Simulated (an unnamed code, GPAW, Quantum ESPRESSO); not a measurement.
# Bands by layer and vacuum level of monolayer Ta2CS2, part 8 of 8

How far below the vacuum do the levels of monolayer Ta2CS2 lie, and where along the normal do they sit? Spin–orbit coupling is left out of the bands unless a step names it.

unnamed code, Quantum ESPRESSO 7.5 and GPAW 26.7.0; DFT, LDA, plane-wave PAW, default files, scalar-relativistic (the session's first sound run).

So far, work function, upper face (eV): step 3 (relaxation, LDA) 5.54; step 4 (layer-resolved bands, DOS and potential, LDA) 5.54; step 6 (Quantum ESPRESSO: planar potential) 5.54; step 9 (GPAW, plane waves, LDA, GPAW) 5.55.

**10. GPAW with atomic orbitals**

This step: DFT, LDA, PAW datasets of GPAW, numerical atomic orbitals (LCAO), scalar-relativistic (GPAW 26.7.0).

An atomic-orbital basis pays off in large cells; this run shows what it costs in accuracy.

Input file run.py:

```python
import json
import numpy as np
from ase import Atoms
from ase.parallel import paropen
from gpaw import GPAW, PW, FermiDirac, Mixer, MixerDif, setup_paths

atoms = Atoms(['S', 'Ta', 'C', 'Ta', 'S'],
              cell=[[3.196971, -0.0, -0.0], [-1.598486, 2.768658, -0.0], [-0.0, -0.0, 20.574469]],
              scaled_positions=[[0.666667, 0.333333, 0.635633], [0.333333, 0.666667, 0.556961], [0.0, -0.0, 0.5], [0.666667, 0.333333, 0.443039], [0.333333, 0.666667, 0.364367]],
              pbc=(True, True, True))
params = dict(mode='lcao',
              xc='LDA',
              kpts={'size': (12, 12, 1), 'gamma': True},
              occupations=FermiDirac(0.05),
              nbands=-8,
              maxiter=200,
              txt='gs.txt',
              basis='dzp',
              h=0.2,
              mixer=Mixer(0.05, 8, 80))
atoms.calc = calc = GPAW(**params)
atoms.get_potential_energy()
ef = calc.get_fermi_level()
nk, ns = len(calc.get_ibz_k_points()), calc.get_number_of_spins()
out = dict(free=atoms.get_potential_energy(force_consistent=True), ef=ef, nel=calc.get_number_of_electrons(), cell=atoms.cell[:], frac=atoms.get_scaled_positions(wrap=False),
           eig=[[calc.get_eigenvalues(k, s) for k in range(nk)] for s in range(ns)], forces=atoms.get_forces(apply_constraint=False))
out['v'] = calc.get_electrostatic_potential().mean(axis=(0, 1))
out['site_potential'] = calc.get_atomic_electrostatic_potentials()
dos = calc.dos(shift_fermi_level=False)
e = ef + np.arange(-30, 12, 0.05)
out['e'], out['dos'] = e - ef, dos.raw_dos(e, width=0.15)
kpts = [[0.333333, 0.333333, 0.0], [0.316667, 0.316667, 0.0], [0.3, 0.3, 0.0], [0.283333, 0.283333, 0.0], ..., [0.35, 0.3, 0.0]]  # list cut here
bands = calc.fixed_density(kpts=kpts, symmetry='off', txt='bands.txt')
out['band_e'] = [[bands.get_eigenvalues(k, s) for k in range(len(kpts))] for s in range(ns)]
bands.write('bands.gpw', mode='all')
with paropen('out.json', 'w') as f:
    json.dump(out, f, default=lambda a: a.tolist())
```

Command:

```bash
$ OMP_NUM_THREADS=1 mpirun -n 4 gpaw python run.py > run.log
```

Numbers of over 12 decimals in the logs are rounded to 6 here.

Output:

```text
__  _  _
 | _ |_)|_||  |
 |__||  | ||/\| - 26.7.0

units:  Angstrom and eV
cores:  4
OpenMP: True

Versions:

Paths:

Git-hashes:

OMP_NUM_THREADS: 1

Environment variables:
  GPAW_CPUPY:          False
  GPAW_DEBUG:          False
  GPAW_MPI_BACKEND:    cgpaw
  GPAW_MPI_OPTIONS:    None
  GPAW_NO_C_EXTENSION: False
  GPAW_NO_GPU_MPI:     False
  GPAW_TRACE:          False
  GPAW_USE_GPUS:       False

Input parameters:
  mode=LCAO(),
  basis={'default': 'dzp'},
  h=0.2,
  kpts=MonkhorstPack(size=(12, 12, 1), gamma=True),
  maxiter=200,
  mixer=Pulay(name='pulay', nmaxold=8, beta=0.05, weight=80, sigma=0.015, g_ss=None),
  nbands=-8,
  occupations=Occupations(name='fermi-dirac', width=0.05, fixmagmom=False),
  xc=XC(name='LDA')

            S
         Ta

       C    Ta

         S

Atoms  # Å, Bohr magnetons
|   | symbol |         x |        y |         z |    initial magnetic moments |
|---|--------|-----------|----------|-----------|-----------------------------|
| 0 |      S |  1.598487 | 0.922885 | 13.077811 | ( 0.0000,  0.0000,  0.0000) |
| 1 |     Ta | -0.000002 | 1.845773 | 11.459177 | ( 0.0000,  0.0000,  0.0000) |
| 2 |      C |  0.000000 | 0.000000 | 10.287235 | ( 0.0000,  0.0000,  0.0000) |
| 3 |     Ta |  1.598487 | 0.922885 |  9.115292 | ( 0.0000,  0.0000,  0.0000) |
| 4 |      S | -0.000002 | 1.845773 |  7.496658 | ( 0.0000,  0.0000,  0.0000) |

Unit cell  # Å
| periodic |         x |         y |         z |   lengths |     angles |
|----------|-----------|-----------|-----------|-----------|------------|
|      yes |  3.196971 | -0.000000 | -0.000000 |  3.196971 |  90.000000 |
|      yes | -1.598486 |  2.768658 | -0.000000 |  3.196971 |  90.000000 |
|      yes | -0.000000 | -0.000000 | 20.574469 | 20.574469 | 120.000009 |

Number of symmetries: 2
Symmetry operations  # r_c * U_cc + t_c -> r_c
|   | kind |            matrix            |
|---|------|------------------------------|
| 0 |  E   |  1, 0, 0,  0, 1, 0,  0, 0, 1 |
| 1 |  i   | -1, 0, 0,  0,-1, 0,  0, 0,-1 |

BZ-sampling:
  Number of BZ points: 144
  Number of IBZ points: 74

  Monkhorst-Pack size: [12, 12, 1]
  Monkhorst-Pack shift: [0.041667, 0.041667, 0.0]

K-points  # in reciprocal-cell coordinates
|     |                                coordinates |     weight |
|-----|--------------------------------------------|------------|
|   0 | ( -0.00000000,  -0.00000000,   0.00000000) | 0.00694444 |
|   1 | ( -0.00000000,   0.08333333,   0.00000000) | 0.01388889 |
|   2 | ( -0.00000000,   0.16666667,   0.00000000) | 0.01388889 |
|   3 | ( -0.00000000,   0.25000000,   0.00000000) | 0.01388889 |
|   4 | ( -0.00000000,   0.33333333,   0.00000000) | 0.01388889 |
|   5 | ( -0.00000000,   0.41666667,   0.00000000) | 0.01388889 |
[...]
| ... |                                            |            |
[...]
basis functions: 97
Spin-components: 1 (collinear spins)
Bands:           29
Projectors:      27
Spin-degeneracy: 2
Datatype:        <class 'complex'>

  Storage: CPU
  Wave functions: 3_330_592 bytes (832_648 per core)

Parallelization:
  kpt:    4
  domain: 1
  band:   1

Density:
  Valence electrons: 42.0
  Components: 1
  Grid points: [ 12  12 104]
  Charge: 0.0  # |e|

Potential:
  Grid points: [ 12  12 104]

species:
  S:
    name:    Sulfur
    Z:       16.0
    valence: 6
    core:    10
    charge:  0.0  # [|e|]
    file:    S.LDA.gz
    compensation charges:
      type: gauss
      rc: 0.24  # [Å]
      lmax: 2
    cutoffs:
      filter: 1.77  # [Å]
      core: 1.66  # [Å]
    projectors
    | kind |    occ | energy [eV] | rcut [Å] |
    |------|--------|-------------|----------|
    |   3s |  2.000 |     -17.278 |    0.974 |
    |   3p |  4.000 |      -7.106 |    0.979 |
    |    s |        |       9.933 |    0.974 |
    |    p |        |      20.105 |    0.979 |
[...]
l=2, rc=7.7188 Bohr: 5d-sz confined orbital
        l=0, rc=2.2031 Bohr: 5s-dz split-valence wave
        l=0, rc=5.5781 Bohr: 6s-dz split-valence wave
        l=1, rc=2.6094 Bohr: 5p-dz split-valence wave
        l=1, rc=8.1250 Bohr: 6p-dz split-valence wave
        l=2, rc=4.5156 Bohr: 5d-dz split-valence wave
        l=1, rc=9.2500 Bohr: p-type Gaussian polarization
      Number of RI-basis functions 0

  C:
    name:    Carbon
    Z:       6.0
    valence: 4
    core:    2
    charge:  0.0  # [|e|]
    file:    C.LDA.gz
    compensation charges:
      type: gauss
      rc: 0.20  # [Å]
      lmax: 2
    cutoffs:
      filter: 1.14  # [Å]
      core: 1.14  # [Å]
    projectors
    | kind |    occ | energy [eV] | rcut [Å] |
    |------|--------|-------------|----------|
    |   2s |  2.000 |     -13.639 |    0.635 |
    |   2p |  2.000 |      -5.414 |    0.635 |
    |    s |        |      13.573 |    0.635 |
    |    p |        |      21.797 |    0.635 |
    |    d |        |       0.000 |    0.635 |

    LCAO basis set for C:
      Name: dzp
      File: C.dzp.basis.gz
      Number of radial functions: 5
      Number of spherical harmonics: 13
        l=0, rc=5.5469 Bohr: 2s-sz confined orbital
        l=1, rc=6.6719 Bohr: 2p-sz confined orbital
        l=0, rc=3.0312 Bohr: 2s-dz split-valence wave
        l=1, rc=3.7500 Bohr: 2p-dz split-valence wave
        l=2, rc=6.6719 Bohr: d-type Gaussian polarization
      Number of RI-basis functions 0

Reference energy: -870512.609588  # eV

eigensolver:
  <gpaw.new.lcao.eigensolver.LCAOEigensolver object at 0x5dadac5e4200>
density mixing:
  Pulay-Mixer
  Linear mixing parameters: 0.05
  Old densities: 8
  Fourier metric: weight=80, sigma=0.015

occupation numbers:
  Fermi-Dirac:
    width: 0.0500  # eV

FastPoissonSolver using
    Stencil: 8*3+1=25 point O(h^6) finite-difference Laplacian
    FFT axes: [np.int64(0), np.int64(1), np.int64(2)]
    FST axes: []

xc functional:
  name: None
interpolation: tri-quintic # 5. degree polynomial

convergence criteria:
- Maximum [total energy] change in last 3 cyles: 0.0005 eV / valence electron
- Maximum integral of absolute [dens]ity change: 0.0001 electrons / valence electron
- Maximum integral of absolute [eigenst]ate change: 4e-08 eV^2 / valence electron
maximum number of iterations: 200

SCF iterations
|iter     |      energy | eigst |  dens |
|---------|-------------|-------|-------|
|iter:   1|  -46.616871 |      c|       |
|iter:   2|  -45.713771 |      c| -1.12 |
|iter:   3|  -44.851640 |      c| -1.19 |
|iter:   4|  -44.559770 |      c| -1.34 |
|iter:   5|  -44.563299 |      c| -1.62 |
|iter:   6|  -44.528188 |      c| -1.61 |
|iter:   7|  -44.527020 |      c| -2.25 |
|iter:   8|  -44.526299c|      c| -2.25 |
|iter:   9|  -44.526670c|      c| -2.88 |
|iter:  10|  -44.526258c|      c| -2.78 |
|iter:  11|  -44.526248c|      c| -3.71 |
|iter:  12|  -44.526249c|      c| -3.88 |
|iter:  13|  -44.526248c|      c| -4.48c|

Converged in 13 steps
Energy contributions relative to reference atoms: (reference = -870512.609588)

Energy contributions:
  Kinetic:          61.735919
  Coulomb:         -61.318687
  Zero:              0.710259
  External:          0.000000
  Xc:              -45.646245
  Entropy:          -0.014987
  Spinorbit:         0.000000
  ----------------------------
  Free energy:     -44.533742
  Extrapolated:    -44.526248

dipole moment: (-3.175463, -5.500065, -0.000000)  # |e|*Ang

Fermi level: 0.859
Eigenvalues  # (at kpt = [-0.000, -0.000, 0.000])
| band index |      eig [eV] | occ [0-2] |
|------------|---------------|-----------|
|          0 |       -67.452 |     2.000 |
|        ... |               |           |
|         15 |        -1.404 |     2.000 |
|         16 |        -1.363 |     2.000 |
|         17 |        -1.363 |     2.000 |
|         18 |         0.059 |     2.000 |
|         19 |         0.059 |     2.000 |
[...]
|         26 |         4.151 |     0.000 |
|         27 |         4.153 |     0.000 |
|         28 |         5.970 |     0.000 |

No gap
No difference between direct/indirect transitions

Forces  # eV/Ang
|        x |        y |        z |
|----------|----------|----------|
| -0.00035 |  0.00020 |  0.50647 |  # S    0
|  0.00029 | -0.00016 |  0.03202 |  # Ta   1
|  0.00000 |  0.00000 |  0.00000 |  # C    2
| -0.00029 |  0.00016 | -0.03202 |  # Ta   3
|  0.00035 | -0.00020 | -0.50647 |  # S    4

```

Numbers from this step:

```
free energy               : -44.53 eV
Fermi energy              : 0.8589 eV
work function, upper face : 5.569 eV
work function, lower face : 5.569 eV
DOS at the Fermi level    : 1.752 states/eV/cell
```

A(k,E), total over k along the path and E. Zero: Fermi level.

Ten even steps from '0' (0.08 eV⁻¹) to '9' (4.04 eV⁻¹), each cell a mean:
```
356544578553234454421244431243
014333445544444532113532367310
020012231356765433467432333510
210000013101111112552111000253
830000001320001355200000000017
155310000254246531000000000012
001454323325862000000000000120
000013454335653200000000001200
000000001136464331000000122000
000000013462125666533333310000
000001355776767666664332200000
000136545424442334568999852000
123454554131013133211111256421
876665324530003542321000014678
999621143223332233223322222589
233433641001110024544567777532
235687433334543333588787777642
654334211233234211244321111256
333333543200000233211233333333
532232232000000013320000000125
012100002200000221022000000220
000000000123233100000210123100
```
Columns: k along the path (Å⁻¹) from 0 to 3.10; rows upwards: E (eV) from -7.7 to 3.07.

Peaks of A(k,E) at the labelled points: for each region the eleven nearest the zero at most, each over 6 % of that point's highest, and the highest may be left out; weight and spread sum the levels within three half widths or 0.3 eV, so near peaks share levels. Peaks of the spectral function, the first 40 of 63 rows:

| point | weight on | E (eV) | A (1/eV) | weight near the peak | rms spread of levels (eV) |
| --- | --- | --- | --- | --- | --- |
| K | total | -6.36 | 4.392 | 2 | 0 |
| K | total | -5.42 | 4.308 | 2 | 0.028 |
| K | total | -3.94 | 5.343 | 5 | 0.254 |
| K | total | -3.58 | 5.009 | 4 | 0.185 |
| K | total | 0.94 | 6.362 | 3 | 0.012 |
| K | top | -6.36 | 0.721 | 0.31 | 0 |
| K | top | -5.42 | 1.928 | 0.916 | 0.028 |
| K | top | -3.94 | 2.089 | 1.908 | 0.23 |
| K | top | -3.58 | 2.212 | 1.715 | 0.185 |
| K | top | 0.94 | 1.868 | 0.879 | 0.012 |
| K | middle | -6.36 | 2.95 | 1.381 | 0 |
| K | middle | -5.42 | 0.452 | 0.168 | 0.027 |
| K | middle | -4.22 | 1.513 | 1.003 | 0.145 |
| K | middle | -3.96 | 1.175 | 1.184 | 0.239 |
| K | middle | -3.6 | 0.587 | 0.57 | 0.172 |
| K | middle | 0.94 | 2.625 | 1.241 | 0.01 |
| Γ | total | -7.64 | 2.152 | 1 | 0 |
| Γ | total | -5.2 | 4.32 | 2 | 0.001 |
| Γ | total | -4.16 | 2.27 | 1 | 0 |
| Γ | total | -2.24 | 6.37 | 3 | 0.019 |
| Γ | total | -0.8 | 4.675 | 2 | 0 |
| Γ | total | -0.06 | 5.038 | 3 | 0.119 |
| Γ | total | 1.92 | 4.495 | 2 | 0 |
| Γ | total | 2.44 | 2.603 | 1 | 0 |
| Γ | top | -7.64 | 0.631 | 0.294 | 0 |
| Γ | top | -5.2 | 0.706 | 0.318 | 0.001 |
| Γ | top | -4.16 | 0.967 | 0.438 | 0 |
| Γ | top | -2.24 | 2.66 | 1.258 | 0.019 |
| Γ | top | -0.8 | 1.226 | 0.502 | 0 |
| Γ | top | -0.04 | 2.03 | 1.158 | 0.112 |
| Γ | top | 1.92 | 1.462 | 0.655 | 0 |
| Γ | top | 2.44 | 0.666 | 0.236 | 0 |
| Γ | middle | -7.64 | 0.89 | 0.413 | 0 |
| Γ | middle | -5.2 | 2.909 | 1.365 | 0.001 |
| Γ | middle | -4.16 | 0.337 | 0.124 | 0 |
| Γ | middle | -2.24 | 1.051 | 0.483 | 0.02 |
| Γ | middle | -0.8 | 2.223 | 0.995 | 0 |
| Γ | middle | -0.28 | 1.149 | 0.685 | 0.126 |
| Γ | middle | -0.08 | 0.996 | 0.685 | 0.126 |
| Γ | middle | 1.92 | 1.572 | 0.69 | 0 |

From the Fermi level. Planar mean, electrostatic potential against z:

z (Å), planar mean, electrostatic potential (eV) and a bar from the least value:
```
      0.0        5.6 ##############################
      0.5        5.6 ##############################
      1.0        5.6 ##############################
      1.5        5.6 ##############################
      2.0        5.6 ##############################
      2.5        5.6 ##############################
      3.0        5.6 ##############################
      3.5        5.6 ##############################
      4.0        5.6 ##############################
      4.5        5.6 ##############################
      5.0        5.6 ##############################
      5.5        5.5 ##############################
      6.0        5.2 ##############################
      6.5        3.4 ############################
      7.0       -4.3 ####################
      7.5      -18.5 #####
      8.0       -7.6 ################
      8.5       -9.7 ##############
      9.0      -22.3 #
      9.5      -16.5 #######
     10.0      -10.4 #############
     10.5      -11.2 ############
     11.0      -14.6 #########
     11.5      -22.9 
     12.0      -11.6 ############
     12.5       -6.7 #################
     13.0      -17.9 #####
     13.5       -6.5 #################
     14.0        2.8 ###########################
     14.5        5.0 #############################
     15.0        5.5 ##############################
     15.5        5.6 ##############################
     16.0        5.6 ##############################
     16.5        5.6 ##############################
     17.0        5.6 ##############################
     17.5        5.6 ##############################
     18.0        5.6 ##############################
     18.5        5.6 ##############################
     19.0        5.6 ##############################
     19.5        5.6 ##############################
     20.0        5.6 ##############################
```

The DOS has structure finer than the step of the table below, so its rows give means over 0.5 eV, whole bins alone (the curve runs from -16.1 to 2.95 eV). Peaks (eV: height): -12.95: 3.67, -11.95: 3.44, -5.95: 4.03, -4.95: 7.62, -2.45: 5.17, 2.05: 4.83, 2.85: 5.17.

DOS against E, zero at the Fermi level; means over each step:

```csv
E (eV),DOS (states/eV/cell)
-15.5,0
-15.0,0.111
-14.5,0.408
-14.0,0.983
-13.5,1.54
-13.0,3.09
-12.5,1.89
-12.0,2.18
-11.5,1.71
-11.0,0.0992
-10.5,0
-10.0,0
-9.5,0
-9.0,0
-8.5,1.0e-4
-8.0,0.190
-7.5,0.860
-7.0,1.45
-6.5,1.46
-6.0,2.81
-5.5,2.10
-5.0,6.52
-4.5,3.57
-4.0,3.01
-3.5,3.22
-3.0,3.30
-2.5,4.66
-2.0,2.11
-1.5,1.76
-1.0,1.40
-0.5,1.10
0.0,1.32
0.5,1.15
1.0,1.33
1.5,1.30
2.0,3.66
2.5,3.05
```

Levels are drawn here with a half width of 0.15 eV, so heights of A(k,E) don't compare between steps with other widths.

**11. One cell, several programs**

Same cell, functional and SCF mesh; potentials, basis and cutoffs are each program's own. Levels count from each run's own zero. The LCAO run uses a double-zeta polarised basis, which isn't converged: its levels can miss those of plane waves by tenths of an eV or more, filled ones included.

```csv
quantity,unnamed code,QE,GPAW,GPAW LCAO
"work function, upper face (eV)",5.54,5.54,5.55,5.57
level at K (eV),-3.90,-3.90,-3.88,-3.94
level at K (eV),-3.53,-3.54,-3.52,-3.57
level at K (eV),0.90,0.90,0.89,0.93
level at K (eV),0.95,0.95,0.95,0.95
level at Γ (eV),-0.74,-0.74,-0.74,-0.80
level at Γ (eV),-0.27,-0.26,-0.26,-0.29
level at Γ (eV),-0.08,-0.09,-0.08,-0.04
level at Γ (eV),1.88,1.88,1.87,1.91
level at M (eV),-2.51,-2.51,-2.50,-2.54
level at M (eV),-2.35,-2.35,-2.34,-2.36
level at M (eV),-1.48,-1.48,-1.48,-1.50
level at M (eV),1.57,1.57,1.57,1.71
```

**12. Results**

```json
{
 "work function": "5.54 eV"
}
```

What this shows: The Fermi level of monolayer Ta2CS2 lies 5.54 eV below the vacuum. At 21.2 eV the valence spectrum has its highest listed peaks within 10.8 eV at 0.7 eV (Ta 5d), 2.5 eV (Ta 5d), 3.5 eV (Ta 5d), 4.9 eV (Ta 5d) and 5.8 eV (Ta 5d). At 1486.7 eV the valence spectrum has its highest listed peaks within 13 eV at 2.5 eV (Ta 5d), 3.5 eV (Ta 5d), 4.2 eV (Ta 5d), 4.9 eV (Ta 5d) and 12.8 eV (S 3s). The shell named is the one with most of the intensity, cross sections included, not always the one with most states there. The plane-wave programs agree on the work function, upper face to 0.01 eV. Over the 12 levels in this table, those of QE differ from the unnamed code's by 0.003 eV on average and 0.008 eV at most, matching each to the nearest level within 0.3 eV. Over the 12 levels in this table, those of GPAW differ from the unnamed code's by 0.006 eV on average and 0.013 eV at most, matching each to the nearest level within 0.3 eV. Over the 12 levels in this table, those of GPAW LCAO differ from the unnamed code's by 0.040 eV on average and 0.140 eV at most, matching each to the nearest level within 0.3 eV. The run has no spin polarisation and ends without a clear gap; magnetic or distorted states weren't searched for. The structure comes from a computed Materials Project entry, not from a measurement. Small or evenly spaced maxima in the DOS and spectra can be ripples of the k-mesh. Spin–orbit coupling is left out, which matters for the heavy atoms here.

[Logs are printed without paths, hosts, clocks, repeated set-up lines and the standing remarks that a program may print on its own settings, such as how far it seeks lower states.]

[Hosts, paths, dates, database ids (printed as entryN), source tags and the programs' standing remarks are cut or masked in the printed files.]

[Maps of the electrostatic potential energy from the unnamed code leave out the sawtooth potential of an applied field or a dipole correction, so their vacuum need not be flat; work functions include it.]
